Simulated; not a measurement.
**hypothetical GdAl3Fe: parallel and opposed starts**

Wanted: the moments of hypothetical GdAl3Fe and the energy of each order that was tried.

Program: an electronic-structure code. Level of theory: PBE with U = 3.6 eV on Gd f; plane-wave spin-polarised DFT, collinear, default PAW files, relaxation of atoms and cell. Results are calculated unless marked as measured.

## (1) The starting structure

The structure is tetragonal, space group I4mm (No. 107). Conventional cell: a = 4.148 Å, b = 4.148 Å, c = 10.598 Å, α = 90.00°, β = 90.00°, γ = 90.00°. Gd has 12 Al at 3.09 to 3.38 Å and 4 Fe at 3.23 Å nearest. Nearest to Al lie 1 Fe at 2.34 Å and 4 Al at 2.67 Å and 4 Gd at 3.09 Å. Nearest to Al lie 2 Fe at 2.43 Å and 6 Al at 2.67 to 2.93 Å and 4 Gd at 3.35 to 3.38 Å. Nearest to Fe lie 5 Al at 2.34 to 2.43 Å and 4 Gd at 3.23 Å. invented: GdAl3Cu (I4mm) with Fe for Cu. Farther neighbours are not listed.

As a file:

```cif
data_structure
_symmetry_space_group_name_H-M 'I4mm'
_symmetry_Int_Tables_number 107
_cell_length_a 4.1476
_cell_length_b 4.1476
_cell_length_c 10.5977
_cell_angle_alpha 90.000
_cell_angle_beta 90.000
_cell_angle_gamma 90.000
_cell_volume 182.31
loop_
_atom_site_label
_atom_site_type_symbol
_atom_site_symmetry_multiplicity
_atom_site_Wyckoff_symbol
_atom_site_fract_x
_atom_site_fract_y
_atom_site_fract_z
_atom_site_occupancy
Gd1 Gd 2 a 0.00000 0.00000 0.00079 1
Al1 Al 2 a 0.00000 0.00000 0.40806 1
Al2 Al 4 b 0.50000 0.00000 0.24897 1
Fe1 Fe 2 a 0.50000 0.50000 0.12922 1
```

## (2) Coarse relaxation

Lattice and positions are set free, within the symmetry that the program keeps.

The input, input.yaml:

```yaml
crystal:
  lattice:
    - [-2.073788, 2.073788, 5.29883]
    - [2.073788, -2.073788, 5.29883]
    - [2.073788, 2.073788, -5.29883]
  atoms:
    - { symbol: Gd, position: [0.00078957, 0.00078957, 0.0], spin: 7.0 }
    - { symbol: Al, position: [0.40805839, 0.40805839, 0.0] }
    - { symbol: Al, position: [0.24896763, 0.74896763, 0.5] }
    - { symbol: Al, position: [0.74896763, 0.24896763, 0.5] }
    - { symbol: Fe, position: [0.62921679, 0.62921679, 0.0], spin: 2.8 }
magnetization:
  spin_polarized: true
kpoints:
  mp_grid: { grid: [8, 8, 8] }
hamiltonian:
  xc: pbe
  hubbard: { sites: [{ species: Gd, l: f, u_eff: 3.6 }] }
scf:
  occupations: { method: fermi_dirac, width: 0.1 }
  lower_state_search: "off"
relax:
  adjacent_minimum: "off"
  f_tol: 0.05
  max_steps: 40
  cell: { stress_tol: 0.5 }
```

Launch:

```console
$ dft run input.yaml --threads 2 --pin off --max-ram 5120MiB --backend cpu --events-out ev --progress --plain --runs-dir out
```

Numbers of over 12 decimals in the logs are rounded to 6 here.

The log of the run:

```text
basis.fft_grid_basis auto: the FFT boxes are laid along the combinations [[1, 0, 1], [0, 1, 1], [0, 0, 1]] of the cell's own vectors, 4.148, 4.148 and 6.056 Å long. The dense box has 30×30×45 points. Along the cell's own vectors, as sized, it would have 45×45×45, 2.25 times as many. Of the 8 symmetry operations that the crystal satisfies within crystal.symmetry.tolerance (time reversal apart; of a slab, those that ke [...]
Gd: projections on atomic orbitals take those of the free atom [Kr 4d10] 4f7 5s2 5p6 5d1 6s2, of charge +0.00 (hamiltonian.pseudopotentials.projection_atoms); the dataset's partial waves leave at most 2.5e-4 of an orbital's norm unspanned inside its sphere
Al: projections on atomic orbitals take those of the free atom [Ne] 3s2 3p1, of charge +0.00 (hamiltonian.pseudopotentials.projection_atoms); the dataset's partial waves leave at most 3.3e-8 of an orbital's norm unspanned inside its sphere
Fe: projections on atomic orbitals take those of the free atom [Ne] 3s2 3p6 3d6 4s2, of charge +0.00 (hamiltonian.pseudopotentials.projection_atoms); the dataset's partial waves leave at most 1.1e-6 of an orbital's norm unspanned inside its sphere
Engine: dft, aarch64-unknown-linux-gnu
Pseudopotentials: kind: paw
Pseudopotential: Gd, paw, valence charge 18, recommended cutoff 420 eV (normal), Gd.paw
Pseudopotential: Al, paw, valence charge 3, recommended cutoff 420 eV (normal), Al.paw
Pseudopotential: Fe, paw, valence charge 16, recommended cutoff 420 eV (normal), Fe.paw
Functional definition: PBE
  parameter kappa = 0.804
  parameter beta = 0.066725
  exchange = pbe_x(kappa = kappa, mu = beta*pi^2/3)
  correlation = pbe_c(beta = beta)
Crystal: 5 atoms, lattice volume = 91.153 Å³
Basis set: ecut = 420 eV, 1749 PW (Γ), FFT grids on a1+a3, a2+a3, a3, exchange–correlation on 60×60×90 points (8 copies of the dense FFT grid, shifted against one another)
Bands: 32, of which v1, the nominal top of the filled ones, is band 22 counted from 1 (21 counted from 0)
Symmetry: 8 space group operations
Space group: I4mm (ITA 107), of the structure as read, at distance tolerance 4.5e-5 Å
Magnetic group: BNS 107.227 (UNI 887), of the structure as read, at distance tolerance 4.5e-5 Å
k-points: 59 of 512 (time reversal used)
Non-local potential: Gd, projectors of the file, l = 0: 3, l = 1: 2, l = 2: 2, l = 3: 3
Non-local potential: Al, projectors of the file, l = 0: 2, l = 1: 2, l = 2: 1
Non-local potential: Fe, projectors of the file, l = 0: 3, l = 1: 2, l = 2: 3, l = 3: 1
PAW form: soft (Blöchl's): semilocal exchange-correlation on the pseudo side does not see the compensation charge
PAW one-centre angular grid: Gd, 590 points (default); XC on 64 Gauss nodes
PAW one-centre angular grid: Al, 110 points (default); XC on 64 Gauss nodes
PAW one-centre angular grid: Fe, 590 points (default); XC on 64 Gauss nodes
Initial density: superposition of atomic densities (chi_scale 0.1, normalization cell)
Starting moments: Σ|m| = 9.8 μB on 2 of 5 sites
Initial wavefunctions: pseudopotential atomic-orbital guess
Functional: x = pbe(κ = 0.804, μ = 0.219515), c = pbe(β = 0.066725)
SCF iter   1: F=—  HF=-15426.213893 eV  |F-HF|=—  |Δ(HF+E_count)|=         —  Δρ=2.29e-1 (↑1.40e-1 ↓2.29e-1)  dr2=3.21e1  dr2_m=2.55e1  M=8.437 μB ∫|m|=8.504 μB  β_m=0.30  ethr=3.10e-3  ⟨swp⟩=6.3  Hψ=16461  notcnv=0
preconditioner: auto → Kerker (q_TF=auto, 2.407 Å⁻¹)  [metal: Δε(μ)=0.004 eV  Ē_g=9.302 eV  σ=0.100 eV  W_gap=0.01  n_scr=24 (ndim 8)  ℏωp=22.3 eV  f_vac=0.000  D(μ)=2.72/eV (n_scr^D=14)]
spin=Collinear: Kerker preconditioning applied to the charge; magnetization (m = ρ↑ − ρ↓) channel mixes plain (no charge-response kernel on spin).
[...]
SCF 1 converged in 18 iterations: F = -15426.492186 eV  dr2 = 2.30e-8
[...]
relax step   1: F+E_penalty+E_count = -15426.49218639 eV  Δ(F+E_penalty+E_count) = +0.000e0 eV  max|allowed force component| = 2.704e-1 eV/Å  Δτ_max = 0.0000 Å  P = +1.936 GPa  Ω = 91.153 Å³  (18 SCF iters, dr2 threshold 1.00e-7 eV, accepted)
[...]
relax step   2: F+E_penalty+E_count = -15426.53477758 eV  Δ(F+E_penalty+E_count) = -4.259e-2 eV  max|allowed force component| = 8.524e-2 eV/Å  Δτ_max = 0.0407 Å  P = +0.158 GPa  Ω = 92.955 Å³  energy of the carried Pulay correction = -6.064e-4 eV  (11 SCF iters, dr2 threshold 5.00e-7 eV, accepted)
[...]
relax step   4: F+E_penalty+E_count = -15426.54484481 eV  Δ(F+E_penalty+E_count) = -2.154e-3 eV  max|allowed force component| = 4.693e-2 eV/Å  Δτ_max = 0.0182 Å  P = -0.254 GPa  Ω = 93.229 Å³  energy of the carried Pulay correction = -6.974e-4 eV  (10 SCF iters, dr2 threshold 5.00e-7 eV, accepted)
[...]
relax step   5: F+E_penalty+E_count = -15426.54645976 eV  Δ(F+E_penalty+E_count) = -1.615e-3 eV  max|allowed force component| = 4.813e-2 eV/Å  Δτ_max = 0.0000 Å  P = -0.221 GPa  Ω = 93.229 Å³  stress off target by 2.34e-1 GPa  SCF on the basis re-selected at this cell (its energy is not comparable with the rows above)  (6 SCF iters)
basis re-selected at this cell: Δ(F+E_penalty+E_count) = -1.615e-3 eV, ΔP = +0.034 GPa vs the last step (what re-selecting the basis moved, of the pressure what is left beyond the Pulay correction that the steps carried, after the strain that the cell walked since its last selection, with what the two solves' SCF thresholds leave and, on support functions, any second-order correction that the steps lacked; it is no m [...]
SCF converged after 6 iterations
Magnetization: 8.9118 μB (25.9559 up, 17.0441 down)
Absolute magnetization: 9.1270 μB (∫|ρ↑−ρ↓|, with the PAW one-centre terms)
Spin contamination: 0.1180 ħ² per cell (⟨S²⟩ above its minimum at these occupations)
Per-site moments (μB) at R_I (Å): [(7.059304, 1.275704), (-0.0081897, 0.985396), (-0.016419, 1.017893), (-0.016419, 1.017893), (1.659099, 0.985396)]
Free energy (F): -15426.546460 eV
Harris-Foulkes:  -15426.546460 eV  (|F-HF|=5.64e-9)
Internal energy: -15426.416933 eV  (E = F + TS)
E sigma→0 (E₀):  -15426.481696 eV
Entropy (-TS):   -0.129527 eV (-25.905 meV/atom)
Fermi energy:    10.380048 eV
--- Per-component energies (eV) ---
  E_band       = -356.942721
  E_kinetic    = 825.490303
  E_local      = -5975.541483  (includes V_loc(G=0)·N_el)
  E_nonlocal   = 536.590023
  E_hartree    = 2587.846532
  E_xc         = -470.945684
  E_vxc        = -492.226765  (∫ρ·V_xc dr)
  E_hubbard    = 0.076116  (on-site DFT+U / exact-exchange correction)
  E_vhub       = -12.507368  (the Hubbard potential's part of the band-sum identity)
  E_paw        = -9217.842451  (= ΣΔE_a)
  E_vpaw       = -414.439733  (= ΣTr[D̂ρ^β])
  E_aug_tail   = 0.000842  (compensation charges beyond the density's cutoff)
  E_ewald      = -3712.091132
  E_smearing   = -0.129527  (= −TS)
  E_closure    = 0.000000  (closes the sum)
  Σ components = -15426.546460   (vs F -15426.546460, Δ=0.00e0)
--- Forces (eV/Å), atoms counted from 1 ---
  atom   1  Gd    -0.00000000     0.00000000     0.00200617
  atom   2  Al    -0.00000000     0.00000000     0.04812977
  atom   3  Al    -0.00000000     0.00000000    -0.02767930
  atom   4  Al     0.00000000     0.00000000    -0.02767930
  atom   5  Fe     0.00000000    -0.00000000     0.00522956
  max |Σ_I F_I| component: 6.91e-6 eV/Å
--- Stress (GPa, compression-positive) ---
       -0.233618       0.000000      -0.000000
        0.000000      -0.233618       0.000000
       -0.000000       0.000000      -0.194801
  P = ⅓ Tr σ = -0.2207 GPa (-2.207 kbar)
Occupation matrices written to <dir>
--- Relaxed structure (4 steps of the walk, 4 accepted, 1 SCFs on fresh bases) ---
  F+E_penalty+E_count = -15426.54645976 eV   max|allowed force component| = 4.813e-2 eV/Å   (the final SCF, on the basis selected at the relaxed cell)
  cell:  # Å, volume = 93.2288 Å³
    - [-2.048511, 2.048511, 5.554097]
    - [2.048511, -2.048511, 5.554097]
    - [2.048511, 2.048511, -5.554097]
  atoms:
    - { symbol: Gd, position: [0.00657775, 0.00657775, 3.0154454151700192e-18] }
    - { symbol: Al, position: [0.409141, 0.409141, 9.368632725942608e-18] }
    - { symbol: Al, position: [0.248045, 0.748045, 0.5] }
    - { symbol: Al, position: [0.748045, 0.248045, 0.5] }
    - { symbol: Fe, position: [0.624192, 0.624192, 1.0979080256166083e-17] }
```

The job ended after 2.3 min (2 threads of Arm Neoverse V1, shared host; peak memory 0.66 GiB).

Relaxation path:

```
step  energy less that of the first step (eV)  largest force component (eV/Å)  pressure (GPa)  volume (Å³)
   1                                   0.0000                          0.2704            1.94        91.15
   2                                  -0.0426                          0.0852            0.16        92.96
   3                                  -0.0505                          0.1211            0.15        92.88
   4                                  -0.0527                          0.0469           -0.25        93.23
  5*                                  -0.0543                          0.0481           -0.22        93.23
```

Relaxation steps marked * repeat the geometry before them on a plane-wave basis chosen anew for their cell, so energy and pressure can jump there.

Forces are held to the 8 operations that the run works with; a distortion that breaks them can't arise in this run.

```csv
"conventional cell, symmetrised",before,after,change
a (Å),4.148,4.097,-1.2 %
b (Å),4.148,4.097,-1.2 %
c (Å),10.598,11.108,+4.8 %
volume (Å³/atom),18.23,18.65,+2.3 %
```

The atoms that moved most (Å, as changes of fractional coordinates times the final cell):

| atom | dx | dy | dz | length |
| --- | --- | --- | --- | --- |
| Gd1 | 0.000 | 0.000 | 0.064 | 0.064 |
| Fe5 | 0.000 | 0.000 | -0.056 | 0.056 |
| Al2 | 0.000 | 0.000 | 0.012 | 0.012 |
| Al3 | 0.000 | 0.000 | -0.010 | 0.010 |
| Al4 | 0.000 | 0.000 | -0.010 | 0.010 |

The relaxation ends with a largest force component of 0.048 eV/Å and a pressure of -0.22 GPa.

## (3) Relaxation

This relaxation starts from the cell in which the run before ended, with a plane-wave basis chosen for that cell.

input.yaml, the sections that differ from step 2:

```yaml
crystal:
  lattice:
    - [-2.0485107, 2.0485107, 5.55409683]
    - [2.0485107, -2.0485107, 5.55409683]
    - [2.0485107, 2.0485107, -5.55409683]
  atoms:
    - { symbol: Gd, position: [0.00657775, 0.00657775, 0.0], spin: 7.0 }
    - { symbol: Al, position: [0.40914058, 0.40914058, 0.0] }
    - { symbol: Al, position: [0.24804461, 0.74804461, 0.5] }
    - { symbol: Al, position: [0.74804461, 0.24804461, 0.5] }
    - { symbol: Fe, position: [0.62419246, 0.62419246, 0.0], spin: 2.8 }
kpoints:
  mp_grid: { grid: [12, 12, 12] }
relax:
  adjacent_minimum: "off"
  f_tol: 0.01
  max_steps: 60
  cell: {}
# magnetization, hamiltonian, scf: as in step 2
```

The log of the run:

```text
[...]
Crystal: 5 atoms, lattice volume = 93.229 Å³
Basis set: ecut = 420 eV, 1823 PW (Γ), FFT grids on a1+a3, a2+a3, a3, exchange–correlation on 60×60×90 points (8 copies of the dense FFT grid, shifted against one another)
Bands: 32, of which v1, the nominal top of the filled ones, is band 22 counted from 1 (21 counted from 0)
Symmetry: 8 space group operations
[...]
k-points: 163 of 1728 (time reversal used)
[...]
Starting moments: Σ|m| = 9.8 μB on 2 of 5 sites
[...]
SCF iter   1: F=—  HF=-15426.291059 eV  |F-HF|=—  |Δ(HF+E_count)|=         —  Δρ=2.27e-1 (↑1.39e-1 ↓2.27e-1)  dr2=3.36e1  dr2_m=2.55e1  M=8.424 μB ∫|m|=8.491 μB  β_m=0.30  ethr=3.10e-3  ⟨swp⟩=6.4  Hψ=44991  notcnv=0
[...]
SCF iter  18: F=-15426.549177 eV  HF=-15426.549177 eV  |F-HF|=2.02e-8  |Δ(HF+E_count)|=   6.55e-9  Δρ=3.56e-6 (↑1.50e-6 ↓3.56e-6)  dr2=2.41e-8  dr2_m=1.37e-9  M=8.896 μB ∫|m|=9.112 μB  ethr=2.33e-10  ⟨swp⟩=3.8  Hψ=27393  notcnv=0
SCF 1 converged in 18 iterations: F = -15426.549177 eV  dr2 = 2.41e-8
[...]
relax step   1: F+E_penalty+E_count = -15426.54917743 eV  Δ(F+E_penalty+E_count) = +0.000e0 eV  max|allowed force component| = 5.411e-2 eV/Å  Δτ_max = 0.0000 Å  P = -0.235 GPa  Ω = 93.229 Å³  (18 SCF iters, dr2 threshold 1.00e-7 eV, accepted)
[...]
relax step   2: F+E_penalty+E_count = -15426.54964068 eV  Δ(F+E_penalty+E_count) = -4.632e-4 eV  max|allowed force component| = 8.861e-3 eV/Å  Δτ_max = 0.0040 Å  P = -0.006 GPa  Ω = 92.979 Å³  energy of the carried Pulay correction = +8.514e-5 eV  (9 SCF iters, dr2 threshold 1.83e-7 eV, accepted)
[...]
relax step   3: F+E_penalty+E_count = -15426.54955246 eV  Δ(F+E_penalty+E_count) = +8.822e-5 eV  max|allowed force component| = 8.890e-3 eV/Å  Δτ_max = 0.0000 Å  P = -0.008 GPa  Ω = 92.979 Å³  stress off target by 4.53e-2 GPa  SCF on the basis re-selected at this cell (its energy is not comparable with the rows above)  (7 SCF iters)
basis re-selected at this cell: Δ(F+E_penalty+E_count) = +8.822e-5 eV, ΔP = -0.001 GPa vs the last step (what re-selecting the basis moved, of the pressure what is left beyond the Pulay correction that the steps carried, after the strain that the cell walked since its last selection, with what the two solves' SCF thresholds leave and, on support functions, any second-order correction that the steps lacked; it is no m [...]
SCF converged after 7 iterations
Magnetization: 8.8837 μB (25.9418 up, 17.0582 down)
Absolute magnetization: 9.0966 μB (∫|ρ↑−ρ↓|, with the PAW one-centre terms)
[...]
Per-site moments (μB) at R_I (Å): [(7.057781, 1.273474), (-0.00832929, 0.983915), (-0.016785, 1.016743), (-0.016785, 1.016743), (1.637367, 0.983915)]
Free energy (F): -15426.549552 eV
[...]
Internal energy: -15426.421288 eV  (E = F + TS)
E sigma→0 (E₀):  -15426.485420 eV
Entropy (-TS):   -0.128265 eV (-25.653 meV/atom)
Fermi energy:    10.409918 eV
[...]
--- Forces (eV/Å), atoms counted from 1 ---
  atom   1  Gd    -0.00000000     0.00000000     0.00371812
  atom   2  Al    -0.00000000    -0.00000000     0.00889002
  atom   3  Al    -0.00000000    -0.00000000    -0.00829042
  atom   4  Al     0.00000000     0.00000000    -0.00829042
  atom   5  Fe     0.00000000    -0.00000000     0.00397183
  max |Σ_I F_I| component: 8.77e-7 eV/Å
--- Stress (GPa, compression-positive) ---
        0.011244       0.000000      -0.000000
        0.000000       0.011244       0.000000
       -0.000000      -0.000000      -0.045306
  P = ⅓ Tr σ = -0.0076 GPa (-0.076 kbar)
Occupation matrices written to <dir>
--- Relaxed structure (2 steps of the walk, 2 accepted, 1 SCFs on fresh bases) ---
[...]
cell:  # Å, volume = 92.9788 Å³
    - [-2.045217, 2.045217, 5.557057]
    - [2.045217, -2.045217, 5.557057]
    - [2.045217, 2.045217, -5.557057]
  atoms:
    - { symbol: Gd, position: [0.0066139, 0.0066139, 0] }
    - { symbol: Al, position: [0.409497, 0.409497, 0] }
    - { symbol: Al, position: [0.247889, 0.747889, 0.5] }
    - { symbol: Al, position: [0.747889, 0.247889, 0.5] }
    - { symbol: Fe, position: [0.624112, 0.624112, 0] }
```

Run time: 4.1 min. Hardware: 2 threads; peak memory 1.2 GiB.

Relaxation path:

| step | energy less that of the first step (eV) | largest force component (eV/Å) | pressure (GPa) | volume (Å³) |
| --- | --- | --- | --- | --- |
| 1 | 0.0000 | 0.0541 | -0.23 | 93.23 |
| 2 | -0.0005 | 0.0089 | -0.01 | 92.98 |
| 3* | -0.0004 | 0.0089 | -0.01 | 92.98 |

Relaxation steps marked * repeat the geometry before them on a plane-wave basis chosen anew for their cell, so energy and pressure can jump there.

The run keeps the 8 symmetry operations that it works with, so distortions that break them were not tested.

```
conventional cell, symmetrised  before   after  change
                         a (Å)   4.097   4.090  -0.2 %
                         b (Å)   4.097   4.090  -0.2 %
                         c (Å)  11.108  11.114  +0.1 %
              volume (Å³/atom)   18.65   18.60  -0.3 %
```

The cell shrank by 0.3 % in volume.

## (4) Run 1 (ferro ++)

A self-consistent run from these starting moments shows which magnetic state they lead to.

All moments start parallel, the simplest order.

input.yaml, the sections that differ from step 3:

```yaml
crystal:
  lattice:
    - [-2.04521747, 2.04521747, 5.55705672]
    - [2.04521747, -2.04521747, 5.55705672]
    - [2.04521747, 2.04521747, -5.55705672]
  atoms:
    - { symbol: Gd, position: [0.0066139, 0.0066139, 0.0], spin: 7.0 }
    - { symbol: Al, position: [0.40949725, 0.40949725, 0.0] }
    - { symbol: Al, position: [0.24788867, 0.74788867, 0.5] }
    - { symbol: Al, position: [0.74788867, 0.24788867, 0.5] }
    - { symbol: Fe, position: [0.62411152, 0.62411152, 0.0], spin: 2.8 }
checkpoint:
  write: ground.run
  compress: false
  write_wavefunctions: false
  write_every: 100000
# magnetization, kpoints, hamiltonian, scf: as in step 3
# relax: removed
```

The log of the run:

```text
[...]
Crystal: 5 atoms, lattice volume = 92.979 Å³
Basis set: ecut = 420 eV, 1823 PW (Γ), FFT grids on a1+a3, a2+a3, a3
Bands: 32, of which v1, the nominal top of the filled ones, is band 22 counted from 1 (21 counted from 0)
Symmetry: 8 space group operations
[...]
k-points: 163 of 1728 (time reversal used)
[...]
Starting moments: Σ|m| = 9.8 μB on 2 of 5 sites
[...]
SCF iter   1: F=—  HF=-15426.298510 eV  |F-HF|=—  |Δ(HF+E_count)|=         —  Δρ=2.27e-1 (↑1.39e-1 ↓2.27e-1)  dr2=3.36e1  dr2_m=2.55e1  M=8.424 μB ∫|m|=8.490 μB  β_m=0.30  ethr=3.10e-3  ⟨swp⟩=6.4  Hψ=45055  notcnv=0
[...]
SCF iter  18: F=-15426.549542 eV  HF=-15426.549542 eV  |F-HF|=8.37e-10  |Δ(HF+E_count)|=   5.09e-8  Δρ=2.11e-6 (↑9.05e-7 ↓2.11e-6)  dr2=3.18e-9  dr2_m=1.29e-9  M=8.884 μB ∫|m|=9.095 μB  ethr=2.33e-10  ⟨swp⟩=1.0  Hψ=26150  notcnv=0
SCF 1 converged in 18 iterations: F = -15426.549542 eV  dr2 = 3.18e-9
[...]
SCF converged after 18 iterations
Magnetization: 8.8837 μB (25.9418 up, 17.0582 down)
Absolute magnetization: 9.0966 μB (∫|ρ↑−ρ↓|, with the PAW one-centre terms)
[...]
Per-site moments (μB) at R_I (Å): [(7.057781, 1.273474), (-0.00832837, 0.983915), (-0.016785, 1.016743), (-0.016785, 1.016743), (1.637356, 0.983915)]
Free energy (F): -15426.549542 eV
[...]
Internal energy: -15426.421280 eV  (E = F + TS)
E sigma→0 (E₀):  -15426.485411 eV
Entropy (-TS):   -0.128262 eV (-25.652 meV/atom)
Fermi energy:    10.409938 eV
[...]
Occupation matrices written to <dir>
```

It took 1.8 min on 2 threads; peak memory 1.1 GiB; 3.4 min of CPU time.

Reading the cycles: dr2 is the Hartree energy of the density residual (eV), the measure of convergence; HF is the Harris–Foulkes estimate of the energy, which meets the free energy F at convergence.

Site moment by atom:

| atom | site moment (μB) |
| --- | --- |
| Gd1 | 7.06 |
| Al2 | -0.01 |
| Al3 | -0.02 |
| Al4 | -0.02 |
| Fe5 | 1.64 |

The run ends ferromagnetic, with moments up to 7.06 μB.

(Part 1 of 2 ends here.)

[Logs and program files are shortened in this print: banners, set-up blocks, solver, clock and traceback lines can be left out without a mark of their own.]

[Logs are printed without paths, hosts, clocks, repeated set-up lines and the standing remarks that a program may print on its own settings, such as how far it seeks lower states.]

[Hosts, paths, dates, database ids (printed as entryN), source tags and the programs' standing remarks are cut or masked in the printed files.]

[Where a cell is said to come from a database of computed structures, the database is the Materials Project.]
